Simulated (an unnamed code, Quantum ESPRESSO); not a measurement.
# Monolayer InSe: surface electronic structure, part 5 of 6

How far below the vacuum do the levels of monolayer InSe lie, and where along the normal do they sit? Spin–orbit coupling is left out of the bands unless a step names it.

From the literature, measured:
- Band energy, splitting at Gamma between upper valence band v and v1 (±3/2): 300 meV (micro-ARPES; exfoliated monolayer under graphene; 100 K; Graphene-covered monolayer; large uncertainty). “Indirect to direct gap crossover in two-dimensional InSe revealed by ARPES”, 2019, arxiv:1901.06943.

The unnamed code and Quantum ESPRESSO 7.5; DFT, LDA, plane-wave PAW, default files, scalar-relativistic (the session's first sound run).

So far, gap on the k-mesh (eV): step 3 (relaxing the atoms, LDA) 1.20; step 4 (layer-resolved bands, DOS and potential, LDA) 1.20; step 5 (the same cell in Quantum ESPRESSO) 1.19.

### 8. Quantum ESPRESSO: bands

Level of this step: DFT, LDA, plane waves, ultrasoft GBRV pseudopotentials, scalar-relativistic (Quantum ESPRESSO).

The bands are solved at chosen points on the fixed potential, and their plane-wave coefficients give each state's share by layer.

bands.in

```
&control
  calculation = 'bands'
  prefix = 'pes'
  outdir = './tmp'
  pseudo_dir = './pp'
  verbosity = 'high'
/
&system
  ibrav = 0
  nat = 4
  ntyp = 2
  ecutwfc = 40.0
  ecutrho = 200.0
  occupations = 'smearing'
  nbnd = 27
  smearing = 'fd'
  degauss = 0.00147
/
&electrons
  conv_thr = 4e-09
  mixing_beta = 0.3
  electron_maxstep = 120
  mixing_mode = 'local-TF'
  diago_full_acc = .true.
/
ATOMIC_SPECIES
Se 78.9710 se_lda_v1.uspp.F.UPF
In 114.8180 in_lda_v1.4.uspp.F.UPF
CELL_PARAMETERS angstrom
 4.050000000 0.000000000 0.000000000
 -2.025000000 3.507402885 0.000000000
 0.000000000 0.000000000 20.011280000
ATOMIC_POSITIONS crystal
Se 0.666666667 0.333333333 0.628247121
In 0.333333333 0.666666667 0.567910212
In 0.333333333 0.666666667 0.432089788
Se 0.666666667 0.333333333 0.371752879
K_POINTS crystal
48
 0.33333333 0.33333333 0.00000000 1
 0.31666667 0.31666667 0.00000000 1
 0.30000000 0.30000000 0.00000000 1
 0.28333333 0.28333333 0.00000000 1
 0.26666667 0.26666667 0.00000000 1
 0.25000000 0.25000000 0.00000000 1
 ! [... 40 more points ...]
 0.36666667 0.26666667 0.00000000 1
 0.35000000 0.30000000 0.00000000 1
```

Run with:

```console
$ OMP_NUM_THREADS=1 mpirun -n 8 pw.x -nk 8 -in bands.in > bands.out
```

Log:

```text
[banner, memory and clock lines left out]
Program PWSCF v.7.5 starts

          URL

     Atomic positions and unit cell read from directory:
     ./tmp/pes.save/

     Message from routine setup:
     using ibrav=0 with symmetry is DISCOURAGED, use correct ibrav instead

     G-vector sticks info

     bravais-lattice index     =            0
     lattice parameter (alat)  =       7.6534  a.u.
     unit-cell volume          =    1918.2807 (a.u.)^3
     number of atoms/cell      =            4
     number of atomic types    =            2
     number of electrons       =        38.00
     number of Kohn-Sham states=           27
     kinetic-energy cutoff     =      40.0000  Ry
     charge density cutoff     =     200.0000  Ry
     Exchange-correlation=  SLA  PZ   NOGX NOGC
                           (   1   1   0   0   0   0   0)

     celldm(1)=   7.653391  celldm(2)=   0.000000  celldm(3)=   0.000000
     celldm(4)=   0.000000  celldm(5)=   0.000000  celldm(6)=   0.000000

     crystal axes: (cart. coord. in units of alat)
               a(1) = (   1.000000   0.000000   0.000000 )
               a(2) = (  -0.500000   0.866025   0.000000 )
               a(3) = (   0.000000   0.000000   4.941057 )

     reciprocal axes: (cart. coord. in units 2 pi/alat)
               b(1) = (  1.000000  0.577350 -0.000000 )
               b(2) = (  0.000000  1.154701  0.000000 )
               b(3) = (  0.000000 -0.000000  0.202386 )

     PseudoPot. # 1 for Se read from file:
     ./pp/se_lda_v1.uspp.F.UPF
     Pseudo is Ultrasoft + core correction, Zval =  6.0
     Generated by new atomic code, or converted to UPF format
     Using radial grid of  877 points,  6 beta functions with:
                l(1) =   0
                l(2) =   0
                l(3) =   1
                l(4) =   1
                l(5) =   2
                l(6) =   2
     Q(r) pseudized with  8 coefficients,  rinner =    1.300   1.300   1.300
                                                       1.300   1.300

     PseudoPot. # 2 for In read from file:
     ./pp/in_lda_v1.4.uspp.F.UPF
     Pseudo is Ultrasoft + core correction, Zval = 13.0
     Generated by new atomic code, or converted to UPF format
     Using radial grid of  889 points,  6 beta functions with:
                l(1) =   0
                l(2) =   0
                l(3) =   1
                l(4) =   1
                l(5) =   2
                l(6) =   2
     Q(r) pseudized with  6 coefficients,  rinner =    1.400   1.400   1.400
                                                       1.400   1.400

     atomic species   valence    mass     pseudopotential
     Se                6.00    78.97100     Se( 1.00)
     In               13.00   114.81800     In( 1.00)

     12 Sym. Ops. (no inversion) found

                                    s                        frac. trans.

      isym =  1     identity

 cryst.   s( 1) = (     1          0          0      )
                  (     0          1          0      )
                  (     0          0          1      )

 cart.    s( 1) = (  1.0000000 -0.0000000  0.0000000 )
                  (  0.0000000  1.0000000  0.0000000 )
                  (  0.0000000  0.0000000  1.0000000 )

      isym =  2     180 deg rotation - cart. axis [0,1,0]

 cryst.   s( 2) = (    -1          0          0      )
                  (     1          1          0      )
                  (     0          0         -1      )

 cart.    s( 2) = ( -1.0000000  0.0000000  0.0000000 )
                  (  0.0000000  1.0000000  0.0000000 )
                  (  0.0000000  0.0000000 -1.0000000 )

      isym =  3     120 deg rotation - cryst. axis [0,0,1]

 cryst.   s( 3) = (     0          1          0      )
                  (    -1         -1          0      )
                  (     0          0          1      )

 cart.    s( 3) = ( -0.5000000 -0.8660254  0.0000000 )
                  (  0.8660254 -0.5000000  0.0000000 )
                  (  0.0000000  0.0000000  1.0000000 )

      isym =  4     120 deg rotation - cryst. axis [0,0,-1]

 cryst.   s( 4) = (    -1         -1          0      )
                  (     1          0          0      )
                  (     0          0          1      )

 cart.    s( 4) = ( -0.5000000  0.8660254  0.0000000 )
                  ( -0.8660254 -0.5000000  0.0000000 )
                  (  0.0000000  0.0000000  1.0000000 )

      isym =  5     180 deg rotation - cryst. axis [1,-1,0]

 cryst.   s( 5) = (     0         -1          0      )
[...]
cart.    s( 5) = (  0.5000000 -0.8660254  0.0000000 )
[...]
isym =  6     180 deg rotation - cryst. axis [2,1,0]

 cryst.   s( 6) = (     1          1          0      )
[...]
cart.    s( 6) = (  0.5000000  0.8660254  0.0000000 )
[...]
isym =  7     inv. 180 deg rotation - cart. axis [0,0,1]

 cryst.   s( 7) = (     1          0          0      )
[...]
cart.    s( 7) = (  1.0000000 -0.0000000  0.0000000 )
[...]
isym =  8     inv. 180 deg rotation - cart. axis [1,0,0]

 cryst.   s( 8) = (    -1          0          0      )
[...]
cart.    s( 8) = ( -1.0000000  0.0000000  0.0000000 )
[...]
isym =  9     inv.  60 deg rotation - cryst. axis [0,0,1]

 cryst.   s( 9) = (    -1         -1          0      )
[...]
cart.    s( 9) = ( -0.5000000  0.8660254  0.0000000 )
[...]
isym = 10     inv.  60 deg rotation - cryst. axis [0,0,-1]

 cryst.   s(10) = (     0          1          0      )
[...]
cart.    s(10) = ( -0.5000000 -0.8660254  0.0000000 )
[...]
isym = 11     inv. 180 deg rotation - cryst. axis [0,1,0]

 cryst.   s(11) = (     1          1          0      )
                  (     0         -1          0      )
                  (     0          0          1      )

 cart.    s(11) = (  0.5000000  0.8660254  0.0000000 )
                  (  0.8660254 -0.5000000  0.0000000 )
                  (  0.0000000  0.0000000  1.0000000 )

      isym = 12     inv. 180 deg rotation - cryst. axis [1,1,0]

 cryst.   s(12) = (     0         -1          0      )
                  (    -1          0          0      )
                  (     0          0          1      )

 cart.    s(12) = (  0.5000000 -0.8660254  0.0000000 )
                  ( -0.8660254 -0.5000000  0.0000000 )
                  (  0.0000000  0.0000000  1.0000000 )

   Cartesian axes

     site n.     atom                  positions (alat units)
         1        Se     tau(   1) = (   0.5000000   0.2886751   3.1042047  )
[...]
k(    2) = (   0.3166667   0.5484828   0.0000000), wk =   0.0416667
        k(    3) = (   0.3000000   0.5196152   0.0000000), wk =   0.0416667
        k(    4) = (   0.2833333   0.4907477   0.0000000), wk =   0.0416667
        k(    5) = (   0.2666667   0.4618802   0.0000000), wk =   0.0416667
        k(    6) = (   0.2500000   0.4330127   0.0000000), wk =   0.0416667
        k(    7) = (   0.2333333   0.4041452   0.0000000), wk =   0.0416667
        k(    8) = (   0.2166667   0.3752777   0.0000000), wk =   0.0416667
        k(    9) = (   0.2000000   0.3464102   0.0000000), wk =   0.0416667
        k(   10) = (   0.1833333   0.3175426   0.0000000), wk =   0.0416667
        k(   11) = (   0.1666667   0.2886751   0.0000000), wk =   0.0416667
        k(   12) = (   0.1500000   0.2598076   0.0000000), wk =   0.0416667
        k(   13) = (   0.1333333   0.2309401   0.0000000), wk =   0.0416667
        k(   14) = (   0.1166667   0.2020726   0.0000000), wk =   0.0416667
        k(   15) = (   0.1000000   0.1732051   0.0000000), wk =   0.0416667
        k(   16) = (   0.0833333   0.1443376   0.0000000), wk =   0.0416667
[...]
cryst. coord.
[...]
k(   41) = (   0.4666667   0.0666667   0.0000000), wk =   0.0416667
        k(   42) = (   0.4500000   0.1000000   0.0000000), wk =   0.0416667
        k(   43) = (   0.4333333   0.1333333   0.0000000), wk =   0.0416667
        k(   44) = (   0.4166667   0.1666667   0.0000000), wk =   0.0416667
        k(   45) = (   0.4000000   0.2000000   0.0000000), wk =   0.0416667
        k(   46) = (   0.3833333   0.2333333   0.0000000), wk =   0.0416667
        k(   47) = (   0.3666667   0.2666667   0.0000000), wk =   0.0416667
        k(   48) = (   0.3500000   0.3000000   0.0000000), wk =   0.0416667

     Dense  grid:    91575 G-vectors     FFT dimensions: (  36,  36, 180)

     Smooth grid:    65697 G-vectors     FFT dimensions: (  32,  32, 160)

     The potential is recalculated from file :
     ./tmp/pes.save/charge-density

     negative rho (up, down):  3.300E-04 0.000E+00
     Starting wfcs are   26 randomized atomic wfcs +    1 random wfcs

     Band Structure Calculation
     Davidson diagonalization with overlap

     Computing kpt #:     1  of     6 on this pool

     Computing kpt #:     2  of     6 on this pool

     Computing kpt #:     3  of     6 on this pool

     Computing kpt #:     4  of     6 on this pool

     Computing kpt #:     5  of     6 on this pool

     Computing kpt #:     6  of     6 on this pool

     ethr =  1.05E-11,  avg # of iterations = 80.1

     End of band structure calculation

          k = 0.3333 0.5774 0.0000 (  8208 PWs)   bands (ev):

   -15.6378 -15.5286 -15.4731 -15.3220 -15.1918 -15.1384 -15.1204 -15.0122
   -15.0095 -14.7942 -12.8341 -12.7477  -7.1958  -6.3147  -4.7687  -4.3944
    -3.2483  -2.7106  -2.5897   1.1876   1.8463   2.7202   3.7934   4.8060
     5.7780   6.1427   6.4768

          k = 0.3167 0.5485 0.0000 (  8184 PWs)   bands (ev):

   -15.6374 -15.5280 -15.4730 -15.3216 -15.1922 -15.1377 -15.1203 -15.0148
   -15.0068 -14.7945 -12.8403 -12.7533  -7.1955  -6.3135  -4.7463  -4.3710
    -3.2774  -2.7157  -2.5636   1.2029   1.8378   2.7156   3.8046   4.7557
     5.6787   6.0842   6.4230

          k = 0.3000 0.5196 0.0000 (  8184 PWs)   bands (ev):

   -15.6360 -15.5259 -15.4729 -15.3205 -15.1937 -15.1366 -15.1205 -15.0183
   -15.0034 -14.7953 -12.8599 -12.7710  -7.1912  -6.3046  -4.6817  -4.3048
    -3.3595  -2.7318  -2.4882   1.2477   1.8187   2.7003   3.8361   4.6371
     5.4910   5.9442   6.3539

          k = 0.2833 0.4907 0.0000 (  8208 PWs)   bands (ev):

   -15.6334 -15.5221 -15.4728 -15.3189 -15.1956 -15.1354 -15.1210 -15.0215
   -15.0002 -14.7969 -12.8942 -12.8020  -7.1777  -6.2801  -4.5794  -4.2031
    -3.4750  -2.7594  -2.3788   1.3176   1.7971   2.6750   3.8799   4.4890
     5.2615   5.8378   6.2828

          k = 0.2667 0.4619 0.0000 (  8204 PWs)   bands (ev):

   -15.6291 -15.5160 -15.4727 -15.3167 -15.1976 -15.1345 -15.1219 -15.0243
   -14.9972 -14.7992 -12.9436 -12.8467  -7.1516  -6.2333  -4.4454  -4.0730
    -3.6037  -2.7981  -2.2509   1.4046   1.7783   2.6446   3.9266   4.3342
     5.0104   5.7967   6.2047

          k = 0.2500 0.4330 0.0000 (  8198 PWs)   bands (ev):

   -15.6230 -15.5077 -15.4725 -15.3143 -15.1993 -15.1343 -15.1234 -15.0266
[...]
4.7579   5.8205   6.0743

          k = 0.2333 0.4041 0.0000 (  8186 PWs)   bands (ev):

[...]
4.5213   5.8738   5.8997

          k = 0.2167 0.3753 0.0000 (  8190 PWs)   bands (ev):

[...]
4.3259   5.6784   5.9068

          k = 0.2000 0.3464 0.0000 (  8198 PWs)   bands (ev):

[...]
4.2384   5.4879   5.8236

          k = 0.1833 0.3175 0.0000 (  8196 PWs)   bands (ev):

[...]
4.2690   5.3011   5.6720

          k = 0.1667 0.2887 0.0000 (  8192 PWs)   bands (ev):

[...]
4.3459   5.1186   5.4610

          k = 0.1500 0.2598 0.0000 (  8192 PWs)   bands (ev):

[...]
4.4430   4.9432   5.2695

          k = 0.1333 0.2309 0.0000 (  8195 PWs)   bands (ev):

[...]
4.5478   4.7786   5.0995

          k = 0.1167 0.2021 0.0000 (  8207 PWs)   bands (ev):

[...]
4.6301   4.6456   4.9547

          k = 0.1000 0.1732 0.0000 (  8207 PWs)   bands (ev):

[...]
4.5033   4.7045   4.8544

          k = 0.0833 0.1443 0.0000 (  8201 PWs)   bands (ev):

[...]
4.4006   4.6655   4.8420

[...]
k = 0.4667 0.3464 0.0000 (  8192 PWs)   bands (ev):

[...]
5.8524   5.8860   6.4839

          k = 0.4500 0.3753 0.0000 (  8178 PWs)   bands (ev):

[...]
5.6274   5.9543   6.6823

          k = 0.4333 0.4041 0.0000 (  8176 PWs)   bands (ev):

[...]
5.3755   6.0456   6.7523

          k = 0.4167 0.4330 0.0000 (  8186 PWs)   bands (ev):

[...]
5.1696   6.1328   6.6965

          k = 0.4000 0.4619 0.0000 (  8190 PWs)   bands (ev):

[...]
5.0606   6.2187   6.6044

          k = 0.3833 0.4907 0.0000 (  8206 PWs)   bands (ev):

[...]
-14.9991 -14.7956 -12.8750 -12.7847  -7.2152  -6.3379  -4.5746  -4.1714
    -3.3882  -2.7457  -2.4805   1.2788   1.7259   2.7258   3.7706   4.2910
     5.1109   6.2995   6.4791

          k = 0.3667 0.5196 0.0000 (  8192 PWs)   bands (ev):

   -15.6370 -15.5269 -15.4728 -15.3203 -15.1944 -15.1356 -15.1200 -15.0190
   -15.0028 -14.7949 -12.8540 -12.7657  -7.2031  -6.3229  -4.6793  -4.2943
    -3.3270  -2.7275  -2.5258   1.2380   1.7963   2.7148   3.8112   4.5571
     5.3298   6.3332   6.3679

          k = 0.3500 0.5485 0.0000 (  8192 PWs)   bands (ev):

   -15.6375 -15.5281 -15.4730 -15.3216 -15.1924 -15.1376 -15.1203 -15.0151
   -15.0067 -14.7944 -12.8395 -12.7526  -7.1971  -6.3159  -4.7460  -4.3696
    -3.2724  -2.7152  -2.5693   1.2018   1.8349   2.7174   3.8022   4.7432
     5.6223   6.1949   6.4262

     XML data file, pseudopotentials, collected wavefunctions

```

A(k,E), total over k along the path and E. Zero: valence-band maximum.

Ten even steps from '0' (0.0 eV⁻¹) to '9' (5.9 eV⁻¹), each cell a mean:
```
000000111224543214554322353000
222222220120002221001233322222
000000124200000000000000000000
223444430120001221000000002322
221000012102221023443322343222
000000000120001200001233200000
000000000002221000000000000000
000000000000000000000000000000
000000001111011110000000000000
000012221112321112221000000000
012210001469996531001222222100
443211245441004434544333333444
221025633200000232234455542222
002564221000000012100112223200
334210000222222210122211112333
210000022000000012000000000012
000001200000000000210000000000
111221000000000000012100000011
111000111110001111100122222222
222222111111111111122222222222
000000000000000000000000000000
000000000000000000000000000000
```
Columns: k along the path (Å⁻¹) from 0 to 2.45; rows upwards: E (eV) from -7.08 to 4.85.

Peaks of A(k,E) at the labelled points: for each region the eleven nearest the zero at most, each over 6 % of that point's highest, and the highest may be left out; weight and spread sum the levels within three half widths or 0.3 eV, so near peaks share levels. Peaks of the spectral function, the first 40 of 77 rows:

```tsv
point	weight on	E (eV)	A (1/eV)	weight near the peak	rms spread of levels (eV)
K	total	-5.86	4.011	1	0
K	total	-4.98	4.029	1	0
K	total	-3.44	4.187	1	0
K	total	-3.06	4.192	1	0
K	total	-1.92	4.156	1	0
K	total	-1.36	5.385	2	0.06
K	total	-1.28	5.358	2	0.06
K	total	2.52	4.06	1	0
K	total	3.18	4.08	1	0
K	total	4.06	4.008	1	0
K	top	-5.86	1.423	0.354	0
K	top	-4.98	1.859	0.463	0
K	top	-3.44	1.804	0.43	0
K	top	-3.06	1.943	0.466	0
K	top	-1.92	1.667	0.402	0
K	top	-1.38	2.169	0.71	0.058
K	top	2.52	0.975	0.238	0
K	top	3.18	1.487	0.367	0
K	top	4.06	0.935	0.231	0
K	middle	-5.86	1.396	0.351	0
K	middle	-4.98	0.469	0.114	0
K	middle	-3.44	0.743	0.18	0
K	middle	-3.06	0.45	0.102	0
K	middle	-1.92	1.054	0.253	0
K	middle	-1.26	2.212	0.647	0.05
K	middle	2.52	2.278	0.566	0
K	middle	3.18	1.319	0.318	0
K	middle	4.06	2.222	0.559	0
Γ	total	-5.56	3.978	1	0
Γ	total	-3.04	3.978	1	0
Γ	total	-0.76	11.53	4	0.05
Γ	total	-0.72	11.55	4	0.05
Γ	total	-0.1	4.248	1	0
Γ	total	1.18	4.042	1	0
Γ	total	2.38	3.983	1	0
Γ	total	4.62	8.037	2	0
Γ	top	-5.56	0.952	0.239	0
Γ	top	-3.04	1.717	0.432	0
Γ	top	-0.72	5.623	1.945	0.05
Γ	top	-0.1	1.762	0.41	0
```

Levels are drawn here with a half width of 0.08 eV, so heights of A(k,E) don't compare between steps with other widths.

(Part 5 of 6 ends here.)

[Logs are printed without paths, hosts, clocks, repeated set-up lines and the standing remarks that a program may print on its own settings, such as how far it seeks lower states.]

[Hosts, paths, dates, database ids (printed as entryN), source tags and the programs' standing remarks are cut or masked in the printed files.]

[Maps of the electrostatic potential energy from the unnamed code leave out the sawtooth potential of an applied field or a dipole correction, so their vacuum need not be flat; work functions include it.]
